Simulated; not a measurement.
**Bands by layer and vacuum level of monolayer T-MgBr2, strain +4 %**

Wanted: the bands by layer, the work function or ionisation potential, and valence spectra of monolayer T-MgBr2, strain +4 %.

Method: DFT, PBEsol, plane-wave PAW, scalar-relativistic; PAW set soft_1.

## Step 1: Starting point

The cell holds 3 atoms: 2 Br and 1 Mg. Its edges and angles: a = 3.962 Å, b = 3.962 Å, c = 18.130 Å, α = 90.0°, β = 90.0°, γ = 120.0°. It derives from MgBr2. How the cell was made: sheets cut from a layered crystal; 1 sheet; biaxial strain (%): 4. Regions: L1, 1 atom (1 Br); L2, 1 atom (1 Mg); L3, 1 atom (1 Br). Vacuum lies along c.

## Step 2: Relaxing the atoms

Levels and vacuum steps follow bond lengths, so the atoms are relaxed first. A dispersion term is on.

File input.yaml:

```yaml
crystal:
  lattice:
    - [3.9624, 0.0, 0.0]
    - [-1.9812, 3.4315390595, 0.0]
    - [0.0, 0.0, 18.13]
  atoms:
    - { symbol: Br, position: [0.333333333, 0.666666667, 0.586321015] }
    - { symbol: Mg, position: [0.0, 0.0, 0.5] }
    - { symbol: Br, position: [0.666666667, 0.333333333, 0.413678985] }
kpoints:
  mp_grid: { grid: [6, 6, 1] }
scf:
  occupations: { method: fermi_dirac, width: 0.02 }
  n_extra_bands: 8
hamiltonian:
  xc: pbesol
  pseudopotentials: { kind: paw, paw: { folder: soft_1 }, xc_functional: pbe }
  dispersion: d3bj
output:
  forces: true
  write_potential: true
  volumetric_format: []
relax:
  f_tol: 0.03
  max_steps: 45
```

The run is started by

```
dft run input.yaml --threads 4 --pin off --max-ram 11264MiB --backend cpu --events-out ev --progress --plain --runs-dir out
```

Numbers of over 12 decimals in the logs are rounded to 6 here.

The program printed:

```text
scf.n_extra_bands = 8 over 12 filled bands (N_el = 24.0): the run solves 20 bands
Engine: dft, x86_64-unknown-linux-gnu
Pseudopotentials: kind: paw
Pseudopotential: Br, paw, valence charge 7, recommended cutoff 420 eV (normal), soft_1/Br.paw
Pseudopotential: Mg, paw, valence charge 10, recommended cutoff 420 eV (normal), soft_1/Mg.paw
Functional definition: PBEsol
  exchange = pbesol_x
  correlation = pbesol_c
Crystal: 3 atoms, lattice volume = 246.516 Å³
Basis set: ecut = 420 eV, 4849 PW (Γ), exchange–correlation on 54×54×250 points (8 copies of the dense FFT grid, shifted against one another)
Bands: 20, of which v1, the nominal top of the filled ones, is band 12 counted from 1 (11 counted from 0)
Symmetry: 12 space group operations
Space group: P-3m1 (ITA 164), of the structure as read, at distance tolerance 6.3e-5 Å
k-points: 7 of 36
Non-local potential: Br, projectors of the file, l = 0: 2, l = 1: 2, l = 2: 2
Non-local potential: Mg, projectors of the file, l = 0: 3, l = 1: 2, l = 2: 1
PAW form: soft (Blöchl's): semilocal exchange-correlation on the pseudo side does not see the compensation charge
PAW frozen core: Br, regenerated for the run's functional, and the local potential with it (the file was generated under x = pbe(κ = 0.804, μ = 0.219515), c = pbe(β = 0.066725))
PAW frozen core: Mg, regenerated for the run's functional, and the local potential with it (the file was generated under x = pbe(κ = 0.804, μ = 0.219515), c = pbe(β = 0.066725))
PAW one-centre angular grid: Br, 110 points (default); XC on 64 Gauss nodes
PAW one-centre angular grid: Mg, 110 points (default); XC on 64 Gauss nodes
Initial density: superposition of atomic densities (neutral atoms: chi_scale 0, normalization atom)
Initial wavefunctions: pseudopotential atomic-orbital guess
Functional: x = pbesol(κ = 0.804, μ = 0.123457), c = pbesol(β = 0.046)
SCF iter   1: F=—  HF=-7390.123612 eV  |F-HF|=—  |Δ(HF+E_count)|=         —  Δρ=1.35e-2  dr2=9.31e-1  ethr=3.10e-3  ⟨swp⟩=8.6  Hψ=882  notcnv=0
preconditioner: auto → none  [insulator: Δε(μ)=4.766 eV  Ē_g=12.679 eV  σ=0.020 eV  W_gap=1.00  n_scr=16 (ndim 8)  ℏωp=9.5 eV  f_vac=0.625  D(μ)=0.00/eV (n_scr^D=0)  ε∞_Penn≈1.6]
SCF iter   2: F=—  HF=-7389.850408 eV  |F-HF|=—  |Δ(HF+E_count)|=   2.73e-1  Δρ=5.95e-3  dr2=1.13e-1  ethr=3.10e-3  ⟨swp⟩=3.1  Hψ=285  notcnv=0  defer=17
SCF iter   3: F=—  HF=-7389.835941 eV  |F-HF|=—  |Δ(HF+E_count)|=   1.45e-2  Δρ=2.70e-3  dr2=2.57e-2  ethr=4.70e-4  ⟨swp⟩=2.3  Hψ=197  notcnv=0  defer=19
SCF iter   4: F=—  HF=-7389.833096 eV  |F-HF|=—  |Δ(HF+E_count)|=   2.85e-3  Δρ=9.94e-4  dr2=2.27e-3  ethr=1.07e-4  ⟨swp⟩=2.7  Hψ=197  notcnv=0  defer=19
SCF iter   5: F=—  HF=-7389.833248 eV  |F-HF|=—  |Δ(HF+E_count)|=   1.52e-4  Δρ=1.12e-4  dr2=2.04e-5  ethr=9.45e-6  ⟨swp⟩=2.1  Hψ=219  notcnv=0  defer=19
SCF iter   6: F=-7389.833265 eV  HF=-7389.833265 eV  |F-HF|=4.31e-7  |Δ(HF+E_count)|=   1.73e-5  Δρ=2.47e-5  dr2=9.31e-7  ethr=8.51e-8  ⟨swp⟩=12.0  Hψ=1072  notcnv=0
SCF 1 converged in 6 iterations: F = -7389.833265 eV  dr2 = 9.31e-7
  greatest PAW one-centre occupation: 1.000 electrons in one spin orbital (limit 2), on the Mg atom at site 1 (counted from 0), in its partial waves of l = 0
relax step   1: F+E_penalty+E_count = -7389.83326539 eV  Δ(F+E_penalty+E_count) = +0.000e0 eV  max|allowed force component| = 6.022e-1 eV/Å  Δτ_max = 0.0000 Å  (6 SCF iters, dr2 threshold 2.25e-5 eV, accepted)
Initial density: handed on by an earlier stage of this run
Initial wavefunctions: those handed on with the density
iter 1 solved again at ethr=2.60e-4 eV; its pass at ethr=3.10e-3 eV (dr2=6.23e-2 eV) is discarded
SCF iter   1: F=—  HF=-7389.900555 eV  |F-HF|=—  |Δ(HF+E_count)|=         —  Δρ=3.54e-3  dr2=7.19e-2  ethr=2.60e-4  ⟨swp⟩=1.1  Hψ=679  notcnv=0  defer=21
eigensolver tolerance schedule calibrated: the retry pair's looser diagonalisation under-reported the residual by θ = 0.13 (0.12/decade); ethr = c·dr2/N_el runs at the constant in force after the calibration composes with the one it found (an armed cap, an earlier calibration), c = 6.5e-2
preconditioner: auto → none  [insulator: Δε(μ)=4.671 eV  Ē_g=12.669 eV  σ=0.020 eV  W_gap=1.00  n_scr=16 (ndim 8)  ℏωp=9.5 eV  f_vac=0.653  D(μ)=0.00/eV (n_scr^D=0)  ε∞_Penn≈1.6]
SCF iter   2: F=—  HF=-7389.881880 eV  |F-HF|=—  |Δ(HF+E_count)|=   1.87e-2  Δρ=1.54e-3  dr2=1.11e-2  ethr=1.96e-4  ⟨swp⟩=3.0  Hψ=229  notcnv=0  defer=21
SCF iter   3: F=—  HF=-7389.878770 eV  |F-HF|=—  |Δ(HF+E_count)|=   3.11e-3  Δρ=7.38e-4  dr2=1.27e-3  ethr=3.02e-5  ⟨swp⟩=2.6  Hψ=222  notcnv=0  defer=21
SCF iter   4: F=—  HF=-7389.878514 eV  |F-HF|=—  |Δ(HF+E_count)|=   2.56e-4  Δρ=1.75e-4  dr2=5.82e-5  ethr=3.47e-6  ⟨swp⟩=2.1  Hψ=190  notcnv=0  defer=21
SCF iter   5: F=-7389.878513 eV  HF=-7389.878514 eV  |F-HF|=7.55e-7  |Δ(HF+E_count)|=   5.74e-7  Δρ=2.14e-5  dr2=1.65e-6  ethr=6.19e-8  ⟨swp⟩=12.0  Hψ=989  notcnv=0
SCF 2 converged in 5 iterations: F = -7389.878513 eV  dr2 = 1.65e-6
  Residual-converged pass: ⟨swp⟩=1.0  Hψ=168  notcnv=0  max |occ|·‖R‖ = 6.8e-9 eV (tolerance 1.0e-8 eV)  dr2=1.65e-6  dr2_onsite=6.59e-8  max |Δocc| = 0.0e0
relax step   2: F+E_penalty+E_count = -7389.87851291 eV  Δ(F+E_penalty+E_count) = -4.525e-2 eV  max|allowed force component| = 4.182e-1 eV/Å  Δτ_max = 0.1950 Å  (5 SCF iters, dr2 threshold 2.27e-5 eV, accepted)
SCF iter   1: F=—  HF=-7389.911408 eV  |F-HF|=—  |Δ(HF+E_count)|=         —  Δρ=1.43e-3  dr2=1.10e-2  ethr=5.43e-4  ⟨swp⟩=4.4  Hψ=435  notcnv=0  defer=23
preconditioner: auto → none  [insulator: Δε(μ)=4.692 eV  Ē_g=12.500 eV  σ=0.020 eV  W_gap=1.00  n_scr=16 (ndim 8)  ℏωp=9.5 eV  f_vac=0.642  D(μ)=0.00/eV (n_scr^D=0)  ε∞_Penn≈1.6]
SCF iter   2: F=—  HF=-7389.908790 eV  |F-HF|=—  |Δ(HF+E_count)|=   2.62e-3  Δρ=6.55e-4  dr2=2.05e-3  ethr=4.60e-5  ⟨swp⟩=3.0  Hψ=269  notcnv=0  defer=23
SCF iter   3: F=—  HF=-7389.908250 eV  |F-HF|=—  |Δ(HF+E_count)|=   5.40e-4  Δρ=3.39e-4  dr2=2.64e-4  ethr=8.54e-6  ⟨swp⟩=2.1  Hψ=190  notcnv=0  defer=23
SCF iter   4: F=—  HF=-7389.908202 eV  |F-HF|=—  |Δ(HF+E_count)|=   4.82e-5  Δρ=8.48e-5  dr2=1.33e-5  ethr=1.10e-6  ⟨swp⟩=2.4  Hψ=177  notcnv=0  defer=23
SCF iter   5: F=-7389.908201 eV  HF=-7389.908201 eV  |F-HF|=1.08e-7  |Δ(HF+E_count)|=   4.92e-7  Δρ=1.08e-5  dr2=3.32e-7  ethr=4.55e-8  ⟨swp⟩=11.9  Hψ=909  notcnv=0
SCF 3 converged in 5 iterations: F = -7389.908201 eV  dr2 = 3.32e-7
relax step   3: F+E_penalty+E_count = -7389.90820113 eV  Δ(F+E_penalty+E_count) = -2.969e-2 eV  max|allowed force component| = 5.158e-2 eV/Å  Δτ_max = 0.0830 Å  (5 SCF iters, dr2 threshold 1.09e-5 eV, accepted)
SCF iter   1: F=—  HF=-7389.908726 eV  |F-HF|=—  |Δ(HF+E_count)|=         —  Δρ=1.53e-4  dr2=1.35e-4  ethr=5.57e-6  ⟨swp⟩=3.0  Hψ=359  notcnv=0  defer=23
preconditioner: auto → none  [insulator: Δε(μ)=4.690 eV  Ē_g=12.521 eV  σ=0.020 eV  W_gap=1.00  n_scr=16 (ndim 8)  ℏωp=9.5 eV  f_vac=0.645  D(μ)=0.00/eV (n_scr^D=0)  ε∞_Penn≈1.6]
SCF iter   2: F=—  HF=-7389.908694 eV  |F-HF|=—  |Δ(HF+E_count)|=   3.16e-5  Δρ=6.80e-5  dr2=2.25e-5  ethr=5.62e-7  ⟨swp⟩=2.0  Hψ=221  notcnv=0  defer=23
SCF iter   3: F=—  HF=-7389.908700 eV  |F-HF|=—  |Δ(HF+E_count)|=   5.23e-6  Δρ=3.40e-5  dr2=2.80e-6  ethr=9.36e-8  ⟨swp⟩=2.0  Hψ=156  notcnv=0  defer=23
SCF iter   4: F=—  HF=-7389.908699 eV  |F-HF|=—  |Δ(HF+E_count)|=   6.17e-7  Δρ=8.77e-6  dr2=1.43e-7  ethr=1.17e-8  ⟨swp⟩=2.4  Hψ=171  notcnv=0  defer=23
SCF iter   5: F=-7389.908699 eV  HF=-7389.908699 eV  |F-HF|=1.30e-9  |Δ(HF+E_count)|=   1.05e-8  Δρ=1.13e-6  dr2=3.82e-9  ethr=4.17e-10  ⟨swp⟩=9.9  Hψ=769  notcnv=0
SCF 4 converged in 5 iterations: F = -7389.908699 eV  dr2 = 3.82e-9
relax step   4: F+E_penalty+E_count = -7389.90869888 eV  Δ(F+E_penalty+E_count) = -4.977e-4 eV  max|allowed force component| = 2.638e-3 eV/Å  Δτ_max = 0.0091 Å  (5 SCF iters, accepted)
NSCF: frozen V_eff on 7 k-points
the band table was solved once a step of the walk had ended and its energy, with any forces and stress, was formed, with the checks that follow a solve (1122 applications of the Hamiltonian). They found nothing against the state; the energy, forces and stress were not computed again (output.eigenvalues in the input reference)
SCF converged after 5 iterations
Free energy (F): -7389.908699 eV
Harris-Foulkes:  -7389.908699 eV  (|F-HF|=1.30e-9)
Internal energy: -7389.908699 eV  (E = F + TS)
E sigma→0 (E₀):  -7389.908699 eV
Fermi energy:    -1.992492 eV
--- Per-component energies (eV) ---
  E_band       = -561.856302
  E_kinetic    = 334.068533
  E_local      = -8963.591182  (includes V_loc(G=0)·N_el)
  E_nonlocal   = 299.405180
  E_hartree    = 4037.792378
  E_xc         = -416.419313
  E_vxc        = -252.519551  (∫ρ·V_xc dr)
  E_paw        = -4828.591093  (= ΣΔE_a)
  E_vpaw       = -54.801733  (= ΣTr[D̂ρ^β])
  E_aug_tail   = -0.000170  (compensation charges beyond the density's cutoff)
  E_ewald      = 2147.604621
  E_disp       = -0.421058  (pairwise vdW)
  E_core_change = 0.243404  (= ΣΔE_core)
  E_smearing   = -0.000000  (= −TS)
  E_closure    = 0.000000  (closes the sum)
  Σ components = -7389.908699   (vs F -7389.908699, Δ=0.00e0)
--- Forces (eV/Å), atoms counted from 1 ---
  atom   1  Br     0.00000000     0.00000000    -0.00263816
  atom   2  Mg     0.00000000     0.00000000     0.00000000
  atom   3  Br     0.00000000    -0.00000000     0.00263816
  max |Σ_I F_I| component: 5.18e-31 eV/Å
--- Band table (eV; the first three rows and the last of 7) ---
  k-point 0: bands = [... 8 lower, -4.7327, -4.4975, -4.3619, -4.3619, 0.3305, 1.5199, 2.9889, 3.0117, ... 4 higher]
  k-point 1: bands = [... 8 lower, -4.9585, -4.9326, -4.4111, -4.3705, 1.1734, 2.2623, 3.1131, 3.2382, ... 4 higher]
  k-point 2: bands = [... 8 lower, -5.3619, -5.3064, -4.5685, -4.4727, 1.3953, 2.4424, 3.5623, 4.0831, ... 4 higher]
  k-point 6: bands = [... 8 lower, -6.5003, -5.7663, -4.6882, -4.6882, 2.1456, 4.1563, 4.1563, 4.8406, ... 4 higher]
--- Relaxed structure (4 steps of the walk, 4 accepted, 0 SCFs on fresh bases) ---
  F+E_penalty+E_count = -7389.90869888 eV   max|allowed force component| = 2.638e-3 eV/Å
  atoms:
    - { symbol: Br, position: [0.333333, 0.666667, 0.579641] }
    - { symbol: Mg, position: [0, 0, 0.5] }
    - { symbol: Br, position: [0.666667, 0.333333, 0.420359] }
```

The job ended after 6.2 s (4 threads of Intel Xeon at 2.50GHz (Skylake/Cascade Lake), shared host; peak memory 0.49 GiB).

Step by step:

```
step  energy less that of the first step (eV)  largest force component (eV/Å)
   1                                   0.0000                          0.6022
   2                                  -0.0452                          0.4182
   3                                  -0.0749                          0.0516
   4                                  -0.0754                          0.0026
```

Forces are held to the 12 operations that the run works with; a distortion that breaks them can't arise in this run.

The atoms that moved most (Å):

```
atom     dx     dy      dz  length
 Br3  0.000  0.000   0.121   0.121
 Br1  0.000  0.000  -0.121   0.121
```

Final coordinates:

```cif
data_structure
_symmetry_space_group_name_H-M 'P 1'
_symmetry_Int_Tables_number 1
_cell_length_a 3.9624
_cell_length_b 3.9624
_cell_length_c 18.1300
_cell_angle_alpha 90.000
_cell_angle_beta 90.000
_cell_angle_gamma 120.000
_cell_volume 246.52
loop_
_atom_site_label
_atom_site_type_symbol
_atom_site_fract_x
_atom_site_fract_y
_atom_site_fract_z
_atom_site_occupancy
Br1 Br 0.33333 0.66667 0.57964 1
Mg2 Mg 0.00000 0.00000 0.50000 1
Br3 Br 0.66667 0.33333 0.42036 1
```

Numbers from this step:

| Property | Result |
| --- | --- |
| free energy | -7389.9087 eV |
| Fermi energy | -1.992 eV |
| symmetry operations | 12 |
| gap on the k-mesh | 4.692 eV |
| ionisation potential, upper face | 7.573 eV |
| upper vacuum level less the lowest empty level (Kohn–Sham affinity) | 2.881 eV |
| ionisation potential, lower face | 7.573 eV |

The relaxation ends 25 meV an atom lower, with a largest force component of 0.0026 eV/Å.

## Step 3: Layer-resolved bands, DOS and potential

The main run: bands along the zone's path, the projected DOS and the planar potential.

File input.yaml:

```yaml
crystal:
  lattice:
    - [3.9623999997, 0.0, 0.0]
    - [-1.9811999999, 3.4315390597, 0.0]
    - [0.0, 0.0, 18.13]
  atoms:
    - { symbol: Br, position: [0.3333333333, 0.6666666667, 0.5796407029] }
    - { symbol: Mg, position: [0.0, 0.0, 0.5] }
    - { symbol: Br, position: [0.6666666667, 0.3333333333, 0.4203592971] }
kpoints:
  mp_grid: { grid: [12, 12, 1] }
scf:
  occupations: { method: fermi_dirac, width: 0.02 }
  n_extra_bands: 8
hamiltonian:
  xc: pbesol
  pseudopotentials: { kind: paw, paw: { folder: soft_1 }, xc_functional: pbe }
output:
  forces: true
  write_potential: true
  volumetric_format: []
  dos:
    projected: true
    de: 0.05
    e_range: [-30, 12]
    method: { smearing: { sigma: 0.12, scheme: gaussian } }
  eigenstates:
    kpoints:
      - [0.33333333, 0.33333333, 0.0]
      - [0.31666667, 0.31666667, 0.0]
      - [0.3, 0.3, 0.0]
      - [0.28333333, 0.28333333, 0.0]
      - [0.26666667, 0.26666667, 0.0]
      - [0.25, 0.25, 0.0]
      # [... 40 more points ...]
      - [0.36666667, 0.26666667, 0.0]
      - [0.35, 0.3, 0.0]
    e_range: [-8.0, 6.0]
    unfold:
      supercell_matrix: [[1, 0, 0], [0, 1, 0], [0, 0, 1]]
      layers:
        axis: 3
        edges: [0.19973, 0.440269, 0.466906, 0.533094, 0.559731, 0.80027]
```

The program printed:

```text
[...]
Crystal: 3 atoms, lattice volume = 246.516 Å³
Basis set: ecut = 420 eV, 4849 PW (Γ), exchange–correlation on 54×54×250 points (8 copies of the dense FFT grid, shifted against one another)
Bands: 20, of which v1, the nominal top of the filled ones, is band 12 counted from 1 (11 counted from 0)
Symmetry: 12 space group operations
[...]
k-points: 19 of 144
[...]
SCF iter   1: F=—  HF=-7389.745708 eV  |F-HF|=—  |Δ(HF+E_count)|=         —  Δρ=1.33e-2  dr2=8.13e-1  ethr=3.10e-3  ⟨swp⟩=9.2  Hψ=2444  notcnv=0
[...]
SCF iter   7: F=-7389.487906 eV  HF=-7389.487906 eV  |F-HF|=3.81e-8  |Δ(HF+E_count)|=   4.77e-7  Δρ=3.13e-6  dr2=4.52e-8  ethr=4.17e-10  ⟨swp⟩=18.1  Hψ=3383  notcnv=0
SCF 1 converged in 7 iterations: F = -7389.487906 eV  dr2 = 4.52e-8
[...]
NSCF: frozen V_eff on 48 k-points
SCF converged after 7 iterations
Free energy (F): -7389.487906 eV
[...]
Internal energy: -7389.487906 eV  (E = F + TS)
E sigma→0 (E₀):  -7389.487906 eV
Fermi energy:    -1.981272 eV
[...]
--- Forces (eV/Å), atoms counted from 1 ---
  atom   1  Br     0.00000000     0.00000000     0.02677539
  atom   2  Mg    -0.00000000     0.00000000     0.00000000
  atom   3  Br     0.00000000    -0.00000000    -0.02677539
  max |Σ_I F_I| component: 1.85e-17 eV/Å
--- Band table (eV; the first three rows and the last of 19) ---
  k-point 0: bands = [... 8 lower, -4.7329, -4.4978, -4.3621, -4.3621, 0.3304, 1.5198, 2.9895, 3.0117, ... 4 higher]
  k-point 1: bands = [... 8 lower, -4.7998, -4.5488, -4.4098, -4.3706, 0.5944, 1.7687, 3.0393, 3.0693, ... 4 higher]
  k-point 2: bands = [... 8 lower, -4.9587, -4.9329, -4.4114, -4.3708, 1.1733, 2.2621, 3.1132, 3.2382, ... 4 higher]
  k-point 18: bands = [... 8 lower, -6.5005, -5.7665, -4.6884, -4.6884, 2.1455, 4.1562, 4.1562, 4.8405, ... 4 higher]
```

It took 9.1 s on 4 threads; peak memory 0.56 GiB.

Numbers from this step:

```yaml
free_energy: -7389.4879 eV
fermi_energy: -1.981 eV
gap_on_the_k_mesh: 4.693 eV
zero_of_energy: valence-band maximum
share_of_occupied_states_in_no_projected_shell: 0.0109 of the occupied states in the window
ionisation_potential_upper_face: 7.574 eV
ionisation_potential_lower_face: 7.574 eV
```

A(k,E), total over k along the path and E. Zero: valence-band maximum.

Ten even steps from '_' (0.01 eV⁻¹) to '@' (6.07 eV⁻¹), each cell a mean:
```
....::::::::::..__..::..__..::::____..______________..::::..
______________..::..__..::..____::::..::::........::..______
__________________..::______..::____________......__________
______________________::::::________________________________
____________________________________________________________
____________________________________________________________
____________________________________________________________
____________________________________________________________
____________________________________________________________
____________________________________________________________
____________________________________________________________
____________..........::::::..........______________________
====----::--==++****##@@@@@@%%**++==========================
__..::--====--::--====::..::--==========------------::....__
::::::....::::----..__________..::........::::::::::::::::::
----------::::..__________________..::..____________..------
----::::::::::::::::::::::::::::::::::::::::::::::::::::----
..::::::..____________________________..::::::::::::::::::::
____________________________________________________________
____________________________________________________________
____________________________________________________________
____________________________________________________________
```
Columns: k along the path (Å⁻¹) from 0 to 2.50; rows upwards: E (eV) from -5.32 to 6.48.

A(k,E), top over k along the path and E. Zero: valence-band maximum.

Ten even steps from '0' (0.00 eV⁻¹) to '9' (2.08 eV⁻¹), each cell a mean:
```
111111110121012100000000000111
000000001001110011111100110000
000000000110001100000001000000
000000000001110000000000000000
000000000000000000000000000000
000000000000000000000000000000
000000000000000000000000000000
000000000000000000000000000000
000000000000000000000000000000
000000000000000000000000000000
000000000000000000000000000000
000000111112222111100000000000
443223456679998754444444444444
012344323432123444443333332110
222112232100000121111122222222
223222210000000001210000001222
322222211111111111222222222223
111110000000000000001222222211
000000000000000000000000000000
000000000000000000000000000000
000000000000000000000000000000
000000000000000000000000000000
```
Columns: k along the path (Å⁻¹) from 0 to 2.50; rows upwards: E (eV) from -5.32 to 6.48.

A(k,E), middle over k along the path and E. Zero: valence-band maximum.

Values in eV⁻¹, 12 rows by 16 columns, each cell a mean:
```
0.24 0.26 0.27 0.24 0.17 0.11 0.11 0.11 0.13 0.23 0.25 0.14 0.08 0.21 0.30 0.25
0.01 0.01 0.01 0.01 0.05 0.16 0.15 0.16 0.12 0.02 0.04 0.15 0.22 0.09 0.01 0.01
0.00 0.00 0.00 0.00 0.01 0.01 0.03 0.02 0.01 0.00 0.01 0.01 0.01 0.01 0.00 0.00
0.00 0.00 0.00 0.00 0.00 0.00 0.00 0.00 0.00 0.00 0.00 0.00 0.00 0.00 0.00 0.00
0.00 0.00 0.00 0.00 0.00 0.00 0.00 0.00 0.00 0.00 0.00 0.00 0.00 0.00 0.00 0.00
0.01 0.01 0.01 0.01 0.01 0.01 0.01 0.01 0.01 0.01 0.01 0.01 0.01 0.01 0.01 0.01
0.19 0.16 0.15 0.17 0.21 0.26 0.34 0.30 0.21 0.19 0.18 0.18 0.18 0.17 0.17 0.19
0.12 0.17 0.19 0.21 0.24 0.20 0.11 0.16 0.25 0.22 0.25 0.29 0.31 0.28 0.18 0.12
0.35 0.32 0.30 0.24 0.19 0.13 0.11 0.12 0.16 0.23 0.18 0.13 0.08 0.14 0.29 0.35
0.19 0.19 0.20 0.19 0.15 0.18 0.21 0.19 0.16 0.18 0.21 0.23 0.26 0.24 0.20 0.19
0.01 0.01 0.01 0.01 0.01 0.01 0.01 0.01 0.01 0.01 0.01 0.01 0.02 0.02 0.01 0.01
0.00 0.00 0.00 0.00 0.00 0.00 0.00 0.00 0.00 0.00 0.00 0.00 0.00 0.00 0.00 0.00
```
Columns: k along the path (Å⁻¹) from 0 to 2.50; rows upwards: E (eV) from -5.32 to 6.48.

(Part 1 of 3 ends here.)

[Logs are printed without paths, hosts, clocks, repeated set-up lines and the standing remarks that a program may print on its own settings, such as how far it seeks lower states.]

[Hosts, paths, dates, database ids (printed as entryN), source tags and the programs' standing remarks are cut or masked in the printed files.]

[Maps of the electrostatic potential energy from the program leave out the sawtooth potential of an applied field or a dipole correction, so their vacuum need not be flat; work functions include it.]
